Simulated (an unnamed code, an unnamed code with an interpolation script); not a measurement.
Rows from a G0W0 calculation on Al2HgS4 (I-4) (unnamed code; G0W0 on LDA, plane waves, PAW; PAW set soft_1; 4×4×4 mesh, 644 empty bands, screening to 150 eV, PAW set soft_1 files), in eV. Spin-orbit coupling is left out.

| row | k | band | start | Σx | Σc at the solution | Vxc |
| --- | --- | --- | --- | --- | --- | --- |
| A | Γ | c3 | 8.673 | -7.801 | -4.051 | -12.497 |
| B | Γ | c4 | 10.592 | -7.359 | -4.464 | -12.382 |
| C | Γ | c1 | 6.978 | -10.142 | -3.685 | -14.364 |
| D | Γ | v1 | 4.952 | -19.036 | 1.893 | -16.433 |
| E | Γ | c2 | 8.239 | -6.878 | -3.735 | -11.059 |
| F | Γ | v3 | 4.877 | -18.173 | 1.871 | -15.601 |

Q: Give the quasiparticle energies and the shift of each level.

The quasiparticle equation reads E = start + Σx + Σc(E) − Vxc.

| row | E (eV) | shift (eV) |
| --- | --- | --- |
| A | 9.319 | +0.646 |
| B | 11.151 | +0.559 |
| C | 7.516 | +0.538 |
| D | 4.242 | −0.709 |
| E | 8.686 | +0.447 |
| F | 4.177 | −0.700 |

Limits: not at the basis limit; no spin-orbit coupling.

Run time: 1.7 min on 1 × NVIDIA H100 80GB HBM3 (shared by up to 6 runs) with 2 threads of AMD EPYC 7R13 (Zen 3), shared host (unnamed code, G0W0, LDA, Al2HgS4, 7 atoms, k-mesh 4×4×4, cutoff 420 eV, 644 empty bands, screening cutoff 150 eV, contour deformation).

[Runs of the session that timed out or met a known fault of the program may be left out.]

[Hosts, paths, dates, database ids (printed as entryN), source tags and the programs' standing remarks are cut or masked in the printed files.]
